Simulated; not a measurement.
# CaS (Oldhamite, Fm-3m): converging a phonon calculation

Aim: how dense must the meshes and how high the cutoff be for the phonons of CaS (Oldhamite, Fm-3m)?

Calculated with an electronic-structure code; DFT PBE, scalar-relativistic, plane waves, PAW; PAW set soft_1.

Report form: the programs' logs are mostly left out.

The database entry behind the starting cell differs from later determinations by our own check (0.1 to 0.3 % short, probably kX units), so it need not match the best structure at ambient conditions.

### Step 1. The starting structure

It takes space group Fm-3m (No. 225, cubic). Conventional cell: a = 5.712 Å, b = 5.712 Å, c = 5.712 Å, α = 90.00°, β = 90.00°, γ = 90.00°. Ca has 6 S at 2.86 Å nearest. S has 6 Ca at 2.86 Å nearest. Farther neighbours and most contacts between anions are not listed.

### Step 2. Relaxing to small forces for the phonons

Phonons need a cell at rest on their own settings, so the relaxation is repeated with tight tolerances on forces and stress, using the mesh and the filling of the phonon run that follows.

input.yaml

```yaml
crystal:
  lattice:
    - [0.0, 2.8559400276, 2.8559400276]
    - [2.8559400276, 0.0, 2.8559400276]
    - [2.8559400276, 2.8559400276, 0.0]
  atoms:
    - { symbol: Ca, position: [0.0, 0.0, 0.0] }
    - { symbol: S, position: [0.5, 0.5, 0.5] }
kpoints:
  mp_grid: { grid: [8, 8, 8] }
hamiltonian:
  xc: pbe
  pseudopotentials: { kind: paw, paw: { folder: soft_1 } }
scf:
  occupations: { method: fixed }
output:
  forces: true
  stress: true
  eigenvalues: true
relax:
  adjacent_minimum: "off"
  f_tol: 0.001
  max_steps: 60
  cell: { stress_tol: 0.01 }
```

The run is started by

```
$ dft run input.yaml --threads 4 --pin off --max-ram 10240MiB --backend cpu --events-out ev --progress --plain --runs-dir out
```

It took 0.93 s on 4 threads of Arm Neoverse V1, shared host; peak memory 0.29 GiB.

Little changed from the start: no atom moved by 0.005 Å and no cell edge by 0.1 %.

Numbers from this step:

- pressure: -0.008183 GPa
- gap on the k-mesh: 2.381 eV
- volume per atom: 23.29 Å³
- direct gap on mesh: 3.181 eV

The forces vanish by symmetry and the pressure is -0.008 GPa, within the tolerances set. The cell now holds 23.29 Å³/atom.

### Step 3. Response at finite wavevector

Stability and thermal properties need the whole zone. Linear response on a 4×4×4 q mesh gives force constants as far as a supercell of that size would, and the tensors from the zone-centre run are typed in so that the long-range dipole term is interpolated apart.

input.yaml, the sections that differ from step 2:

```yaml
output:
  eigenvalues: true
phonons:
  method: dfpt
  qmesh: [4, 4, 4]
  temperatures: { t_max: 1000, t_step: 50 }
  qpath:
    path:
      - [[0.0, 0.0, 0.0], [0.5, 0.0, 0.5], [0.625, 0.25, 0.625]]
      - [[0.375, 0.375, 0.75], [0.0, 0.0, 0.0], [0.5, 0.5, 0.5], [0.5, 0.25, 0.75], [0.5, 0.0, 0.5]]
    npoints: 10
  non_analytic_term:
    high_frequency_dielectric_tensor: [[4.9868, 0.0, 0.0], [0.0, 4.9868, 0.0], [0.0, 0.0, 4.9868]]
    born_effective_charges:
      - { species: Ca, tensor: [[2.365, 0.0, 0.0], [0.0, 2.365, 0.0], [0.0, 0.0, 2.365]] }
      - { species: S, tensor: [[-2.365, 0.0, 0.0], [0.0, -2.365, 0.0], [0.0, 0.0, -2.365]] }
    source: "zone-centre run at this cell"
# crystal, kpoints, hamiltonian, scf: as in step 2
# relax: removed
```

The job ended after 65 s (4 threads; peak memory 0.88 GiB).

Numbers from this step:

```
sum-rule residual before enforcement                    : 5.86e-5 eV/Å²
lowest frequency on the path                            : 0 cm⁻¹
point group                                             : m-3m
highest frequency on the path or at a solved wavevector : 335.6 cm⁻¹
mean frequency                                          : 191.8 cm⁻¹
Debye temperature (second moment)                       : 370 K
logarithmic mean frequency                              : 183.2 cm⁻¹
highest optical mode at the zone centre (no LO-TO term) : 214.7 cm⁻¹
lowest optical zone-centre mode                         : 214.7 cm⁻¹
lowest mode on the q mesh (acoustic modes at Γ apart)   : 88.93 cm⁻¹
zero-point energy per atom                              : 35.67 meV
heat capacity at 300 K                                  : 23.15 J/(mol atoms K)
vibrational entropy at 300 K                            : 29.10 J/(mol atoms K)
```

Frequencies (cm⁻¹) solved at each irreducible wavevector; negative means imaginary. Frequencies by wavevector, by row:

```tsv
q in reciprocal lattice units	star	mode 1	mode 2	mode 3	mode 4	mode 5	mode 6
0 0 0	1	0	0	0	214.7	214.7	214.7
0 0 0.25	8	97.8	97.8	152	208.9	208.9	321.2
0 0 -0.5	4	154	154	188.8	188.8	260.1	269.3
0 0.25 0.25	6	88.9	88.9	172.2	219.8	219.8	276.1
0 0.25 -0.5	24	133.7	157.4	194.3	209.7	226.5	254.8
0 0.25 -0.25	12	132.1	149.6	191.9	210.4	227.7	269.1
0 -0.5 -0.5	3	119.5	119.5	179.2	223.2	223.2	242.8
0.25 -0.5 -0.25	6	157.2	157.2	187.1	215	233.9	233.9
```

Interpolated from a 4×4×4 q mesh, with the LO-TO term (at Γ the limit along the path; where Γ stands inside the path, tables give the limit on arrival). Phonon branches along the path, in cm⁻¹:

```tsv
point	branch 1	branch 2	branch 3	branch 4	branch 5	branch 6
Γ	0	0	0	215	215	336
halfway	89	89	172	220	220	276
X	120	120	179	223	223	243
halfway	125	139	177	220	230	241
U	140	169	180	210	237	240
jump to K	140	169	180	210	237	240
halfway	106	123	174	199	224	299
Γ	0	0	0	215	215	336
halfway	98	98	152	209	209	321
L	154	154	189	189	260	269
halfway	153	156	199	207	238	251
W	157	157	187	215	234	234
halfway	133	150	174	224	227	240
X	120	120	179	223	223	243
```

Symmetry leaves 8 wavevectors to solve. The lowest mode among them, the acoustic zeros apart, lies at q = (0, 0.25, 0.25) and is real, 88.9 cm⁻¹.

### Step 4. Another q mesh, q mesh 2×2×2

The q mesh is changed to 2×2×2, to see how far the force constants must reach.

Edit input.yaml of step 3 so:

```diff
@@ -19,3 +19,3 @@
   method: dfpt
-  qmesh: [4, 4, 4]
+  qmesh: [2, 2, 2]
   temperatures: { t_max: 1000, t_step: 50 }
```

Wall time 11 s (4 threads); peak memory 0.51 GiB.

This step gave:

| Item | Value |
| --- | --- |
| mean frequency | 191.7 cm⁻¹ |
| Debye temperature (second moment) | 369 K |
| logarithmic mean frequency | 183.5 cm⁻¹ |
| lowest mode on the q mesh (acoustic modes at Γ apart) | 119.5 cm⁻¹ |
| zero-point energy per atom | 35.65 meV |
| heat capacity at 300 K | 23.16 J/(mol atoms K) |
| vibrational entropy at 300 K | 29.05 J/(mol atoms K) |

Frequencies (cm⁻¹) solved at each irreducible wavevector; negative means imaginary. Frequencies by wavevector, by row:

```tsv
q in reciprocal lattice units	star	mode 1	mode 2	mode 3	mode 4	mode 5	mode 6
0 0 0	1	0	0	0	214.7	214.7	214.7
0 0 -0.5	4	154	154	188.8	188.8	260.1	269.3
0 -0.5 -0.5	3	119.5	119.5	179.2	223.2	223.2	242.8
```

Interpolated from a 2×2×2 q mesh, rough between the solved points, with the LO-TO term (at Γ the limit along the path; where Γ stands inside the path, tables give the limit on arrival). Phonon branches along the path, in cm⁻¹:

```tsv
point	branch 1	branch 2	branch 3	branch 4	branch 5	branch 6
Γ	0	0	0	215	215	336
halfway	98	98	173	224	224	278
X	120	120	179	223	223	243
halfway	122	139	177	220	226	242
U	128	170	181	211	229	241
jump to K	128	170	181	211	229	241
halfway	114	125	176	189	229	298
Γ	0	0	0	215	215	336
halfway	103	103	156	205	205	320
L	154	154	189	189	260	269
halfway	144	154	202	206	243	244
W	158	158	178	201	237	237
halfway	133	145	174	217	228	241
X	120	120	179	223	223	243
```

The mean frequency is 191.7 cm⁻¹, -0.1 cm⁻¹ against the base run.

On this path the spectrum ends at 336 cm⁻¹ (at Γ). No branch goes imaginary on this path.

### Step 5. Another q mesh, k-mesh 9×9×9, q mesh 3×3×3

The q mesh is changed to 3×3×3, to see how far the force constants must reach; the k mesh is 9×9×9, against 8×8×8 in the base run, so that the q mesh divides it.

Edit input.yaml of step 4 so:

```diff
@@ -9,3 +9,3 @@
 kpoints:
-  mp_grid: { grid: [8, 8, 8] }
+  mp_grid: { grid: [9, 9, 9] }
 hamiltonian:
@@ -19,3 +19,3 @@
   method: dfpt
-  qmesh: [2, 2, 2]
+  qmesh: [3, 3, 3]
   temperatures: { t_max: 1000, t_step: 50 }
```

Wall time 40 s (4 threads); peak memory 0.79 GiB.

The mean frequency is 191.6 cm⁻¹, -0.2 cm⁻¹ against the base run, whose k mesh differs too.

### Step 6. Another q mesh, k-mesh 12×12×12, q mesh 6×6×6

The q mesh is changed to 6×6×6, to see how far the force constants must reach; the k mesh is 12×12×12, against 8×8×8 in the base run, so that the q mesh divides it.

Edit input.yaml of step 5 so:

```diff
@@ -9,3 +9,3 @@
 kpoints:
-  mp_grid: { grid: [9, 9, 9] }
+  mp_grid: { grid: [12, 12, 12] }
 hamiltonian:
@@ -19,3 +19,3 @@
   method: dfpt
-  qmesh: [3, 3, 3]
+  qmesh: [6, 6, 6]
   temperatures: { t_max: 1000, t_step: 50 }
```

Elapsed: 10 min, on 4 threads; peak memory 2.2 GiB; 41 min of CPU time.

Frequencies (cm⁻¹) solved at each irreducible wavevector; negative means imaginary. Frequencies by wavevector, by row:

```tsv
q in reciprocal lattice units	star	mode 1	mode 2	mode 3	mode 4	mode 5	mode 6
0 0 0	1	0	0	0	214.8	214.8	214.8
0 0 0.1667	8	67.7	67.7	103.9	212.6	212.6	329.6
0 0 0.3333	8	124	124	195.4	202.5	202.5	308.2
0 0 -0.5	4	154	154	188.8	188.8	260.1	269.3
0 0.1667 0.1667	6	64.8	64.8	125.5	217.6	217.6	307.4
0 0.1667 0.3333	24	103.8	115.8	182.2	210.2	215.1	289.1
0 0.1667 -0.5	24	142.3	158.1	198.2	201	234.1	264.8
0 0.1667 -0.3333	24	136.8	150.7	191.2	216.4	219.9	274.8
0 0.1667 -0.1667	12	94.4	111.9	159.8	203.7	221.1	307.3
0 0.3333 0.3333	6	106.1	106.1	199	221.7	221.7	244.9
0 0.3333 -0.5	24	126.3	145.3	185	216.9	230.3	243.5
0 0.3333 -0.3333	12	149	159	200.8	209.3	234.8	239.4
0 -0.5 -0.5	3	119.6	119.6	179.2	223.2	223.2	242.8
0.1667 0.3333 -0.5	24	129.2	145.9	192.3	216	226.6	256.3
0.1667 0.3333 -0.3333	24	153.3	156.4	204.2	206	229.9	243.3
0.1667 -0.5 -0.3333	12	141.4	166.2	169.5	222.9	228.9	238.5
```

The mean frequency is 191.8 cm⁻¹, +0.0 cm⁻¹ against the base run, whose k mesh differs too.

### Step 7. The series together

Times are for 4 threads of Arm Neoverse V1, shared host. The runs compared:

```tsv
no.	q mesh	k-mesh	mean frequency (cm⁻¹)	zero-point energy per atom (meV)	lowest frequency on the path (cm⁻¹)	time	memory (GiB)
1	2×2×2	8×8×8	191.7	35.65	0	11 s	0.51
2	3×3×3	9×9×9	191.6	35.64	0	40 s	0.79
3	6×6×6	12×12×12	191.8	35.67	0	10 min	2.2
```

The runs together. Table of phonon density of states by wavenumber; read off at these points; values in 1/cm⁻¹/cell:

```tsv
wavenumber (cm⁻¹)	2×2×2, 8×8×8	3×3×3, 9×9×9	6×6×6, 12×12×12
2	0	0	0
12	4.0e-5	8.0e-5	6.0e-5
22	1.8e-4	4.2e-4	2.9e-4
28	3.4e-4	6.0e-4	4.2e-4
38	6.2e-4	0.00118	8.6e-4
48	0.0011	0.00186	0.00146
58	0.00169	0.00273	0.00224
68	0.0025	0.0038	0.00331
72	0.00301	0.00436	0.00394
82	0.00429	0.00585	0.00553
92	0.00612	0.00765	0.00771
102	0.00883	0.0101	0.0107
112	0.0140	0.0141	0.0154
122	0.0303	0.0232	0.0249
128	0.0324	0.0255	0.0267
138	0.0399	0.0303	0.0312
142	0.0533	0.0339	0.0346
148	0.0379	0.0408	0.0411
158	0.0341	0.0539	0.0469
168	0.00711	0.00885	0.00621
172	0.00729	0.0101	0.00682
182	0.0340	0.0154	0.0145
188	0.0571	0.0367	0.02
192	0.0413	0.0706	0.0702
202	0.0289	0.0297	0.0306
212	0.0491	0.0564	0.0640
218	0.0580	0.0683	0.0807
222	0.0650	0.0668	0.0625
228	0.0482	0.0406	0.0425
232	0.0597	0.0534	0.0450
238	0.0500	0.0434	0.0258
248	0.0168	0.0202	0.0215
258	0.0111	0.0133	0.0138
268	0.0102	0.0105	0.0107
272	0.00964	0.00959	0.00978
282	0.00807	0.00808	0.00814
292	0.00697	0.00704	0.00695
302	0.00594	0.00609	0.00589
312	0.00489	0.00506	0.00487
318	0.00427	0.00452	0.00435
328	0.00281	0.003	0.00302
338	0	1.0e-5	1.0e-5
```

The runs together, line C_V. The C_V by temperature; values in J/mol-atom/K:

```tsv
temperature (K)	2×2×2, 8×8×8	3×3×3, 9×9×9	6×6×6, 12×12×12
0	0	0	0
50	4.31	4.37	4.34
100	13.9	13.9	13.8
150	18.8	18.8	18.8
200	21.2	21.2	21.2
250	22.4	22.4	22.4
300	23.2	23.2	23.1
350	23.6	23.6	23.6
400	23.9	23.9	23.9
450	24.1	24.1	24.1
500	24.3	24.3	24.3
550	24.4	24.4	24.4
600	24.5	24.5	24.5
650	24.5	24.5	24.5
700	24.6	24.6	24.6
750	24.6	24.6	24.6
800	24.7	24.7	24.7
850	24.7	24.7	24.7
900	24.7	24.7	24.7
950	24.8	24.8	24.8
1000	24.8	24.8	24.8
```

### Step 8. Another k mesh, k-mesh 2×2×2, q mesh 2×2×2

The k mesh is changed to 2×2×2 on a small fixed q mesh, to find the coarsest that serves.

input.yaml, the sections that differ from step 6:

```yaml
kpoints:
  mp_grid: { grid: [2, 2, 2] }
phonons:
  method: dfpt
  dielectric: true
  rigid_motions: translations
  qmesh: [2, 2, 2]
  temperatures: { t_max: 1000, t_step: 50 }
  qpath:
    path:
      - [[0.0, 0.0, 0.0], [0.5, 0.0, 0.5], [0.625, 0.25, 0.625]]
      - [[0.375, 0.375, 0.75], [0.0, 0.0, 0.0], [0.5, 0.5, 0.5], [0.5, 0.25, 0.75], [0.5, 0.0, 0.5]]
    npoints: 10
# crystal, hamiltonian, scf, output: as in step 6
```

The job ended after 5.8 s (4 threads; peak memory 0.36 GiB).

The run finished; it serves as a test, and its numbers are not taken as the result.

### Step 9. Another k mesh, k-mesh 4×4×4, q mesh 2×2×2

The k mesh is changed to 4×4×4 on a small fixed q mesh, to find the coarsest that serves.

Edit input.yaml of step 8 so:

```diff
@@ -9,3 +9,3 @@
 kpoints:
-  mp_grid: { grid: [2, 2, 2] }
+  mp_grid: { grid: [4, 4, 4] }
 hamiltonian:
```

Run time: 6.5 s. Hardware: 4 threads; peak memory 0.39 GiB; 22 s of CPU time.

The run finished; it serves as a test, and its numbers are not taken as the result.

### Step 10. Another k mesh, k-mesh 6×6×6, q mesh 2×2×2

The k mesh is changed to 6×6×6 on a small fixed q mesh, to find the coarsest that serves.

Edit input.yaml of step 9 so:

```diff
@@ -9,3 +9,3 @@
 kpoints:
-  mp_grid: { grid: [4, 4, 4] }
+  mp_grid: { grid: [6, 6, 6] }
 hamiltonian:
```

The job ended after 11 s (4 threads; peak memory 0.48 GiB; 39 s of CPU time).

Frequencies (cm⁻¹) solved at each irreducible wavevector; negative means imaginary. Frequencies by wavevector, by row:

```tsv
q in reciprocal lattice units	star	mode 1	mode 2	mode 3	mode 4	mode 5	mode 6
0 0 0	1	0	0	0	214.5	214.5	214.5
0 0 -0.5	4	154	154	188.8	188.8	260.1	269.4
0 -0.5 -0.5	3	119.5	119.5	179.2	222.9	222.9	242.7
```

The highest optical mode at the zone centre (no LO-TO term) is 214.5 cm⁻¹, -0.3 cm⁻¹ against the base run.

The log warns of the k mesh: “the force constants stand on the 6×6×6 k-mesh, whose period is 13.51 times the interband length at k = (0.0000, 0.0000, 0.0000), direct gap 4.098 eV, under 14: take them and everything formed from them as unconverged”.

### Step 11. Another k mesh, q mesh 2×2×2

The k mesh is changed to 8×8×8 on a small fixed q mesh, to find the coarsest that serves.

Edit input.yaml of step 10 so:

```diff
@@ -9,3 +9,3 @@
 kpoints:
-  mp_grid: { grid: [6, 6, 6] }
+  mp_grid: { grid: [8, 8, 8] }
 hamiltonian:
```

The job ended after 18 s (4 threads; peak memory 0.53 GiB; 67 s of CPU time).

The highest optical mode at the zone centre (no LO-TO term) is 214.7 cm⁻¹, +0.0 cm⁻¹ against the base run.

### Step 12. Another k mesh, k-mesh 12×12×12, q mesh 2×2×2

The k mesh is changed to 12×12×12 on a small fixed q mesh, to find the coarsest that serves.

Edit input.yaml of step 11 so:

```diff
@@ -9,3 +9,3 @@
 kpoints:
-  mp_grid: { grid: [8, 8, 8] }
+  mp_grid: { grid: [12, 12, 12] }
 hamiltonian:
```

Wall time 36 s (4 threads); peak memory 0.91 GiB.

Frequencies (cm⁻¹) solved at each irreducible wavevector; negative means imaginary. Frequencies by wavevector, by row:

```tsv
q in reciprocal lattice units	star	mode 1	mode 2	mode 3	mode 4	mode 5	mode 6
0 0 0	1	0	0	0	214.8	214.8	214.8
0 0 -0.5	4	154	154	188.8	188.8	260.1	269.3
0 -0.5 -0.5	3	119.6	119.6	179.2	223.2	223.2	242.8
```

The highest optical mode at the zone centre (no LO-TO term) is 214.8 cm⁻¹, +0.0 cm⁻¹ against the base run.

### Step 13. Comparing the runs

Times are for 4 threads of Arm Neoverse V1, shared host. The runs compared:

```tsv
no.	k-mesh	lowest mode on the q mesh (acoustic modes at Γ apart) (cm⁻¹)	highest frequency on the path or at a solved wavevector (cm⁻¹)	time	memory (GiB)
1	6×6×6	119.5	335.4	11 s	0.48
2	8×8×8	119.5	335.6	18 s	0.53
3	12×12×12	119.6	335.6	36 s	0.91
```

(Continued in part 2 of 2.)

[Logs are printed without paths, hosts, clocks, repeated set-up lines and the standing remarks that a program may print on its own settings, such as how far it seeks lower states.]

[Hosts, paths, dates, database ids (printed as entryN), source tags and the programs' standing remarks are cut or masked in the printed files.]
